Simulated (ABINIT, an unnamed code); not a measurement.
**A GW run on GeS2 (P4_2/nmc) in ABINIT, with inputs changed**

A base run on GeS2 (P4_2/nmc), then changed inputs.

Main program and level: ABINIT 10.8.3; LDA and many-body steps on it, plane waves.

## (1) Set-up

The structure is tetragonal, space group P4_2/nmc (No. 137). Conventional cell: a = 3.487 Å, b = 3.487 Å, c = 11.380 Å, α = 90.00°, β = 90.00°, γ = 90.00°. Nearest to Ge lie 4 S at 2.24 Å. Nearest to S lie 2 Ge at 2.24 Å. Farther neighbours and most contacts between anions are not listed.

The cell and positions are those that the Materials Project relaxed with its own functionals (PBE, PBE+U or r2SCAN), kept fixed.

## (2) Screening, 4×4×1 mesh, 136 bands, screening to 141.5 eV

This step: ABINIT 10.8.3; RPA screening on LDA, plane waves, norm-conserving pseudopotentials.

The RPA dielectric matrix is built and inverted for each q.

File run.abi:

```
acell 3*1.0 Angstrom
rprim 
  3.487349550000 0.000000000000 0.000000000000
  0.000000000000 3.487349550000 0.000000000000
  0.000000000000 0.000000000000 11.380426210000
ntypat 2
znucl 32 16
natom 6
typat 1 1 2 2 2 2
xred 
  0.000000000000 0.000000000000 0.500000000000
  0.500000000000 0.500000000000 -0.000000000000
  0.000000000000 0.500000000000 0.876543660000
  0.000000000000 0.500000000000 0.376543660000
  0.500000000000 0.000000000000 0.623456340000
  0.500000000000 0.000000000000 0.123456340000
pp_dirpath "pseudos"
pseudos "Ge.upf, S.upf"
ecut 56
ngkpt 4 4 1
nshiftk 1
shiftk 0 0 0
kptopt 1
chksymbreak 0
istwfk *1
occopt 1
irdwfk 1
optdriver 3
nband 136
ecuteps 5.2
inclvkb 2
awtr 1
symchi 1
indata_prefix "in"
outdata_prefix "out"
tmpdata_prefix "tmp"
```

Command:

```bash
$ OMP_NUM_THREADS=1 mpirun -n 4 abinit run.abi > log
```

Log:

```text
.Version 10.8.3 of ABINIT. v10.8.2 released Aug 2026.

 Symmetries : space group P4_2/n m c (#137); Bravais tP (primitive tetrag.)
[... echo of the input left out ...]
== DATASET  1 ==================================================================
-   mpi_nproc: 4, omp_nthreads: 1 (-1 if OMP is not activated)

--- !DatasetInfo
iteration_state: {dtset: 1, }
dimensions: {natom: 6, nkpt: 6, mband: 136, nsppol: 1, nspinor: 1, nspden: 1, mpw: 18784, }
cutoff_energies: {ecut:  56.0, pawecutdg:  -1.0, }
electrons: {nelect:   6.80000000E+01, charge:   0.00000000E+00, occopt:   1.00000000E+00, tsmear:   1.00000000E-02, }

 SCREENING: Calculation of the susceptibility and dielectric matrices

 Based on a program developped by R.W. Godby, V. Olevano, G. Onida, and L. Reining.
 Incorporated in ABINIT by V. Olevano, G.-M. Rignanese, and M. Torrent.
.Using double precision arithmetic ; gwpc =  8

[... cell and pseudopotentials left out ...]
--------------------------------------------------------------------------------

 ==== K-mesh for the wavefunctions ====
 Number of points in the irreducible wedge :     6
[... list of points left out ...]
 Together with 16 symmetry operations and time-reversal symmetry
 yields    16 points in the full Brillouin Zone.

 ==== Q-mesh for the screening function ====
 Number of points in the irreducible wedge :     6
[... list of points left out ...]
 Together with 16 symmetry operations and time-reversal symmetry
 yields    16 points in the full Brillouin Zone.

 setmesh: FFT mesh size selected  =    30x   30x   96
          total number of points  =        86400

 vcoul_init : cutoff-mode = AUXILIARY_FUNCTION
 q-points for optical limit:   1
     1)      0.000010    0.000020    0.000030

- screening: taking advantage of time-reversal symmetry
- Maximum band index for partially occupied states nbvw = 34
- Remaining bands to be divided among processors   nbcw = 102
- Number of bands treated by each node ~25

 Number of electrons calculated from density =   68.0000; Expected =   68.0000
 average of density, n =  0.072805
 r_s =    1.4856
 omega_plasma =   26.0278 [eV]

 calculating chi0 at frequencies [eV] :
  1    0.000000E+00    0.000000E+00
  2    0.000000E+00    2.602777E+01

--------------------------------------------------------------------------------
  q-point number  1        q = ( 0.000000, 0.000000, 0.000000) [r.l.u.]
--------------------------------------------------------------------------------
[... chi0 elements left out ...]
 For q-point:  0.000010 0.000020 0.000030
  dielectric constant =   8.5053
  dielectric constant without local fields =   9.8822

  Average fulfillment of the sum rule on Im[epsilon] for q-point    1 :     40.45  [%]
[... wings left out ...]
  q-point number  2        q = ( 0.250000, 0.000000, 0.000000) [r.l.u.]
--------------------------------------------------------------------------------
[... chi0 elements left out ...]
  Average fulfillment of the sum rule on Im[epsilon] for q-point    2 :     41.44  [%]

 [... 4 further q-points ...]
```

Elapsed: 2.6 min, on 4 MPI ranks of Arm Neoverse V2, shared host; peak memory 3.2 GiB; 10 min of CPU time.

This step gave:

- ε∞ with local fields, on this mesh, along the program's q direction: 8.505
- the same without local fields: 9.882
- plasma frequency: 26.03 eV
- plane waves in the screening matrix: 547

Local fields lower ε∞ by 14 %. On a Γ-centred mesh this coarse the value itself is usually too large, while a short band sum pulls it down.

## (3) Base

The self-energy is evaluated for the states that the input lists, and the levels follow from it, in one-shot runs by the linearised quasiparticle equation.

This step: G0W0 on LDA, plane waves, norm-conserving pseudopotentials.

Edit run.abi of step 2 so:

```diff
@@ -27,8 +27,17 @@
 irdwfk 1
-optdriver 3
+optdriver 4
 nband 136
+gwcalctyp 0
+ecutsigx 56
+symsigma 1
+nkptgw 2
+kptgw 
+  0.5000000000 0.0000000000 0.0000000000
+  0.0000000000 0.0000000000 0.0000000000
+bdgw 
+  33 36
+  33 36
 ecuteps 5.2
-inclvkb 2
-awtr 1
-symchi 1
+irdscr 1
+ppmodel 1
 indata_prefix "in"
```

Log:

```text
.Version 10.8.3 of ABINIT. v10.8.2 released Aug 2026.

 Symmetries : space group P4_2/n m c (#137); Bravais tP (primitive tetrag.)
[... echo of the input left out ...]
== DATASET  1 ==================================================================
-   mpi_nproc: 4, omp_nthreads: 1 (-1 if OMP is not activated)

--- !DatasetInfo
iteration_state: {dtset: 1, }
dimensions: {natom: 6, nkpt: 6, mband: 136, nsppol: 1, nspinor: 1, nspden: 1, mpw: 18784, }
cutoff_energies: {ecut:  56.0, pawecutdg:  -1.0, }
electrons: {nelect:   6.80000000E+01, charge:   0.00000000E+00, occopt:   1.00000000E+00, tsmear:   1.00000000E-02, }

 SIGMA: Calculation of the GW corrections

 Based on a program developped by R.W. Godby, V. Olevano, G. Onida, and L. Reining.
 Incorporated in ABINIT by V. Olevano, G.-M. Rignanese, and M. Torrent.
.Using double precision arithmetic ; gwpc =  8

[... cell and pseudopotentials left out ...]
--------------------------------------------------------------------------------

 ==== K-mesh for the wavefunctions ====
 Number of points in the irreducible wedge :     6
[... list of points left out ...]
 Together with 16 symmetry operations and time-reversal symmetry
 yields    16 points in the full Brillouin Zone.

 ==== Q-mesh for screening function ====
 Number of points in the irreducible wedge :     6
[... list of points left out ...]
 Together with 16 symmetry operations and time-reversal symmetry
 yields    16 points in the full Brillouin Zone.

 vcoul_init : cutoff-mode = AUXILIARY_FUNCTION
 q-points for optical limit:   1
     1)      0.000010    0.000020    0.000030
 setmesh: FFT mesh size selected  =    48x   48x  150
          total number of points  =       345600

 Number of electrons calculated from density =   68.0000; Expected =   68.0000
 average of density, n =  0.072805
 r_s =    1.4856
 omega_plasma =   26.0278 [eV]

 === KS Band Gaps ===
  >>>> For spin  1
   Minimum direct gap =   1.1505 [eV], located at k-point      :   0.0000  0.0000  0.0000
   Fundamental gap    =   0.8966 [eV], Top of valence bands at :   0.5000  0.0000  0.0000
                                       Bottom of conduction at :   0.0000  0.0000  0.0000
 SIGMA fundamental parameters:
 PLASMON POLE MODEL  1
 number of plane-waves for SigmaX                18657
 number of plane-waves for SigmaC and W            547
 number of plane-waves for wavefunctions         18657
 number of bands                                   136
 number of independent spin polarizations            1
 number of spinorial components                      1
 number of k-points in IBZ                           6
 number of q-points in IBZ                           6
 number of symmetry operations                      16
 number of k-points in BZ                           16
 number of q-points in BZ                           16
 number of frequencies for dSigma/dE                 9
 frequency step for dSigma/dE [eV]                0.25
 number of omega for Sigma on real axis              0
 max omega for Sigma on real axis  [eV]           0.00
 zcut for avoiding poles [eV]                     0.10

 EPSILON^-1 parameters (SCR file):
 dimension of the eps^-1 matrix on file            547
 dimension of the eps^-1 matrix used               547
 number of plane-waves for wavefunctions         18657
 number of bands                                   136
 number of q-points in IBZ                           6
 number of frequencies                               2
 number of real frequencies                          1
 number of imag frequencies                          1

 matrix elements of self-energy operator (all in [eV])

 Perturbative Calculation

--- !SelfEnergy_ee
iteration_state: {dtset: 1, }
kpoint     : [   0.500,    0.000,    0.000, ]
spin       : 1
KS_gap     :    1.478
QP_gap     :    3.104
Delta_QP_KS:    1.626
data: !SigmaeeData |
     Band     E0 <VxcDFT>   SigX SigC(E0)      Z dSigC/dE  Sig(E)    E-E0       E
       33   3.242 -13.249 -16.625   2.604   0.767  -0.304 -13.840  -0.592   2.650
       34   3.242 -13.249 -16.625   2.604   0.767  -0.304 -13.840  -0.592   2.650
       35   4.720 -13.253  -8.675  -3.273   0.792  -0.262 -12.219   1.034   5.754
       36   4.720 -13.253  -8.675  -3.273   0.792  -0.262 -12.219   1.034   5.754

--- !SelfEnergy_ee
iteration_state: {dtset: 1, }
kpoint     : [   0.000,    0.000,    0.000, ]
spin       : 1
KS_gap     :    1.151
QP_gap     :    2.716
Delta_QP_KS:    1.565
data: !SigmaeeData |
     Band     E0 <VxcDFT>   SigX SigC(E0)      Z dSigC/dE  Sig(E)    E-E0       E
       33   2.988 -13.335 -16.501   2.456   0.768  -0.302 -13.881  -0.545   2.443
       34   2.988 -13.335 -16.501   2.456   0.768  -0.302 -13.881  -0.545   2.443
       35   4.139 -13.112  -8.603  -3.224   0.793  -0.260 -12.092   1.020   5.159
       36   4.923 -11.569  -6.819  -3.537   0.806  -0.240 -10.590   0.979   5.902

== END DATASET(S) ==============================================================
================================================================================

 -outvars: echo values of variables after computation  --------
           etotal      0.0000000000E+00
            nband         136
             nkpt           6
          spgroup         137
 [... the other variables as echoed above ...]

 Calculation completed.
```

Wall time 32 s (4 MPI ranks); peak memory 2.6 GiB; 2.1 min of CPU time.

This step gave:

```
G0W0 gap on the points computed              : 2.509 eV
starting gap on the mesh                     : 0.8966 eV
k of the valence top                         : 0.5, 0, 0
k of the conduction bottom                   : 0, 0, 0
Z at the valence top                         : 0.767
Z at the conduction bottom                   : 0.793
least direct G0W0 gap on the computed points : 2.716 eV
```

The gap on the mesh goes from 0.90 eV to 2.51 eV, a correction of +1.61 eV.

## (4) Broadening of the poles

Edit run.abi of step 3 so:

```diff
@@ -42,2 +42,3 @@
 ppmodel 1
+zcut 0.5 eV
 indata_prefix "in"
```

Log:

```text
.Version 10.8.3 of ABINIT. v10.8.2 released Aug 2026.

 Symmetries : space group P4_2/n m c (#137); Bravais tP (primitive tetrag.)
[... echo of the input left out ...]
== DATASET  1 ==================================================================
-   mpi_nproc: 4, omp_nthreads: 1 (-1 if OMP is not activated)

--- !DatasetInfo
iteration_state: {dtset: 1, }
dimensions: {natom: 6, nkpt: 6, mband: 136, nsppol: 1, nspinor: 1, nspden: 1, mpw: 18784, }
cutoff_energies: {ecut:  56.0, pawecutdg:  -1.0, }
electrons: {nelect:   6.80000000E+01, charge:   0.00000000E+00, occopt:   1.00000000E+00, tsmear:   1.00000000E-02, }

 SIGMA: Calculation of the GW corrections

 Based on a program developped by R.W. Godby, V. Olevano, G. Onida, and L. Reining.
 Incorporated in ABINIT by V. Olevano, G.-M. Rignanese, and M. Torrent.
.Using double precision arithmetic ; gwpc =  8

[... cell and pseudopotentials left out ...]
--------------------------------------------------------------------------------

 ==== K-mesh for the wavefunctions ====
 Number of points in the irreducible wedge :     6
[... list of points left out ...]
 Together with 16 symmetry operations and time-reversal symmetry
 yields    16 points in the full Brillouin Zone.

 ==== Q-mesh for screening function ====
 Number of points in the irreducible wedge :     6
[... list of points left out ...]
 Together with 16 symmetry operations and time-reversal symmetry
 yields    16 points in the full Brillouin Zone.

 vcoul_init : cutoff-mode = AUXILIARY_FUNCTION
 q-points for optical limit:   1
     1)      0.000010    0.000020    0.000030
 setmesh: FFT mesh size selected  =    48x   48x  150
          total number of points  =       345600

 Number of electrons calculated from density =   68.0000; Expected =   68.0000
[...]
number of omega for Sigma on real axis              0
 max omega for Sigma on real axis  [eV]           0.00
 zcut for avoiding poles [eV]                     0.50

 EPSILON^-1 parameters (SCR file):
 dimension of the eps^-1 matrix on file            547
 dimension of the eps^-1 matrix used               547
 number of plane-waves for wavefunctions         18657
 number of bands                                   136
 number of q-points in IBZ                           6
 number of frequencies                               2
 number of real frequencies                          1
 number of imag frequencies                          1

 matrix elements of self-energy operator (all in [eV])

 Perturbative Calculation

--- !SelfEnergy_ee
iteration_state: {dtset: 1, }
kpoint     : [   0.500,    0.000,    0.000, ]
spin       : 1
KS_gap     :    1.478
QP_gap     :    3.103
Delta_QP_KS:    1.626
data: !SigmaeeData |
     Band     E0 <VxcDFT>   SigX SigC(E0)      Z dSigC/dE  Sig(E)    E-E0       E
       33   3.242 -13.249 -16.625   2.604   0.767  -0.304 -13.840  -0.592   2.650
       34   3.242 -13.249 -16.625   2.604   0.767  -0.304 -13.840  -0.592   2.650
       35   4.720 -13.253  -8.675  -3.273   0.792  -0.262 -12.219   1.034   5.754
[...]
--- !SelfEnergy_ee
iteration_state: {dtset: 1, }
kpoint     : [   0.000,    0.000,    0.000, ]
spin       : 1
KS_gap     :    1.151
QP_gap     :    2.716
Delta_QP_KS:    1.565
data: !SigmaeeData |
     Band     E0 <VxcDFT>   SigX SigC(E0)      Z dSigC/dE  Sig(E)    E-E0       E
[...]
35   4.139 -13.112  -8.603  -3.224   0.793  -0.260 -12.092   1.020   5.159
       36   4.923 -11.569  -6.819  -3.537   0.807  -0.239 -10.590   0.980   5.903

== END DATASET(S) ==============================================================
================================================================================

 -outvars: echo values of variables after computation  --------
           etotal      0.0000000000E+00
            nband         136
             nkpt           6
          spgroup         137
 [... the other variables as echoed above ...]

 Calculation completed.
```

It took 32 s on 4 MPI ranks; peak memory 2.5 GiB.

Numbers from this step:

| Quantity | Value |
| --- | --- |
| G0W0 gap on the points computed | 2.509 eV |
| starting gap on the mesh | 0.8966 eV |
| k of the valence top | 0.5, 0, 0 |
| k of the conduction bottom | 0, 0, 0 |
| Z at the valence top | 0.767 |
| Z at the conduction bottom | 0.793 |
| least direct G0W0 gap on the computed points | 2.716 eV |

Against G0W0 in ABINIT (4×4×1 mesh, 136 bands, screening to 141.5 eV, Godby-Needs plasmon pole), the gap moves by +0.000 eV.

## (5) Another k mesh than the file's

Edit run.abi of step 4 so:

```diff
@@ -19,3 +19,3 @@
 ecut 56
-ngkpt 4 4 1
+ngkpt 5 5 2
 nshiftk 1
@@ -42,3 +42,2 @@
 ppmodel 1
-zcut 0.5 eV
 indata_prefix "in"
```

Log:

```text
.Version 10.8.3 of ABINIT. v10.8.2 released Aug 2026.

 Symmetries : space group P4_2/n m c (#137); Bravais tP (primitive tetrag.)
================================================================================
 Values of the parameters that define the memory need of the present run
     intxc =       0    ionmov =       0      iscf =       7    lmnmax =       6
     lnmax =       6     mgfft =     150  mpssoang =       3    mqgrid =    7245
     natom =       6  nloc_mem =       1    nspden =       1   nspinor =       1
    nsppol =       1      nsym =      16    n1xccc =    2501    ntypat =       2
    occopt =       1   xclevel =       1
-    mband =         136        mffmem =           1         mkmem =           3
       mpw =       18736          nfft =      345600          nkpt =          12
================================================================================
  Rough estimation (10% accuracy) of disk space for files :
================================================================================

--------------------------------------------------------------------------------
------------- Echo of variables that govern the present computation ------------
--------------------------------------------------------------------------------
 -outvars: echo values of preprocessed input variables --------
            acell      1.8897261259E+00  1.8897261259E+00  1.8897261259E+00 Bohr

             bdgw          33      36      33      36
      chksymbreak           0
             ecut      5.60000000E+01 Hartree
          ecuteps      5.20000000E+00 Hartree
         ecutsigx      5.60000000E+01 Hartree
          ecutwfn      5.60000000E+01 Hartree
-          fftalg         312
           irdscr           1
           irdwfk           1

[...]
.Using double precision arithmetic ; gwpc =  8

 Real(R)+Recip(G) space primitive vectors, cartesian coordinates (Bohr,Bohr^-1):
 R(1)=  6.5901356  0.0000000  0.0000000  G(1)=  0.1517419  0.0000000  0.0000000
 R(2)=  0.0000000  6.5901356  0.0000000  G(2)=  0.0000000  0.1517419  0.0000000
 R(3)=  0.0000000  0.0000000 21.5058887  G(3)=  0.0000000  0.0000000  0.0464989
 Unit cell volume ucvol=  9.3399831E+02 bohr^3
 Angles (23,13,12)=  9.00000000E+01  9.00000000E+01  9.00000000E+01 degrees

--- Pseudopotential description ------------------------------------------------
- Ge Generated using ONCVPSP code by D. R. Hamann
- 32.00000  22.00000  201201                  znucl, zion, pspdat
12 -1012 2 -1 1524                            pspcod,pspxc,lmax,lloc,mmax
     nproj     2     2     2
  pspatm : epsatm=   22.63792625
         --- l  ekb(1:nproj) -->
[...]
pspatm: atomic psp has been read  and splines computed

- S Generated using ONCVPSP code by D. R. Hamann
- 16.00000   6.00000  180309                  znucl, zion, pspdat
12 -1012 2 -1 1132                            pspcod,pspxc,lmax,lloc,mmax
     nproj     2     2     2
  pspatm : epsatm=    8.64647033
         --- l  ekb(1:nproj) -->
[...]
1    3.264508    0.889325
             2   -2.858321   -0.603195
 pspatm: atomic psp has been read  and splines computed

   5.43059790E+03                                ecore*ucvol(ha*bohr**3)
--------------------------------------------------------------------------------

--- !ERROR
message: |
    Cannot continue, basic dimensions/parameters reported in the header do not agree with input file.
    Check consistency between the content of the WFK external file and the input file.

--- !ERROR
message: |
    Cannot continue, basic dimensions/parameters reported in the header do not agree with input file.
    Check consistency between the content of the WFK external file and the input file.

--- from the log ---
Cannot continue, basic dimensions/parameters reported in the header do not agree with input file.
    Check consistency between the content of the WFK external file and the input file.
```

The job ended after 3.3 s (4 MPI ranks; peak memory 0.2 GiB).

The run stopped with an error after 3.3 s.

The program's words: Cannot continue, basic dimensions/parameters reported in the header do not agree with input file. Check consistency between the content of the WFK external file and the input file.

The fault put into this input: another k mesh than the file's.

## (6) Side by side

Times are wall times on 4 MPI ranks of Arm Neoverse V2, shared host, good to a factor of about two. A run's time includes the screening step that it read.

```tsv
run	mesh	bands	screening cutoff (eV)	DFT gap (eV)	gap on the mesh (eV)	direct (eV)	ε∞ used	time
base	4×4×1	136	141.5	0.897	2.509	2.716	8.51	3.1 min
broadening of the poles	4×4×1	136	141.5	0.897	2.509	2.716	8.51	3.1 min
```

## (7) Summary of results

| Property | Result |
| --- | --- |
| base | 2.509 eV |
| broadening of the poles | 2.509 eV |
| known limits | not at the basis limit; no spin-orbit coupling; coarse k mesh |

What this shows: Broadening of the poles: no change against base (keys changed: zcut). Bands and cutoff are finite, so the gap is not at the basis limit. The miss can reach some tenths of an eV and take either sign; the mesh is an error of its own. In the G0W0 runs levels were corrected at 2 k points alone, so a gap called «on the mesh» is the least over those, and an edge elsewhere would be missed. The 4×4×1 mesh is coarse for this cell, which bears on the long-range parts of exchange and screening. The many-body steps are scalar-relativistic: spin-orbit coupling is not in them.

[Paths, hosts, dates, memory and timing lines, banners, echoed tables and standing remarks are left out of the program output.]

[Logs are printed without paths, hosts, clocks, repeated set-up lines and the standing remarks that a program may print on its own settings, such as how far it seeks lower states.]

[Runs of the session that timed out or met a known fault of the program may be left out.]

[Hosts, paths, dates, database ids (printed as entryN), source tags and the programs' standing remarks are cut or masked in the printed files.]

[G0W0 gaps are taken among the corrected bands and points alone; a level outside them can change the order at an edge.]

[Where the unnamed code stands beside ABINIT at settings called matched, ABINIT's density can come from a denser mesh and the files from another edition; pairs whose starting gaps differed by over 0.03 eV were left out, so agreement reads better than it is.]
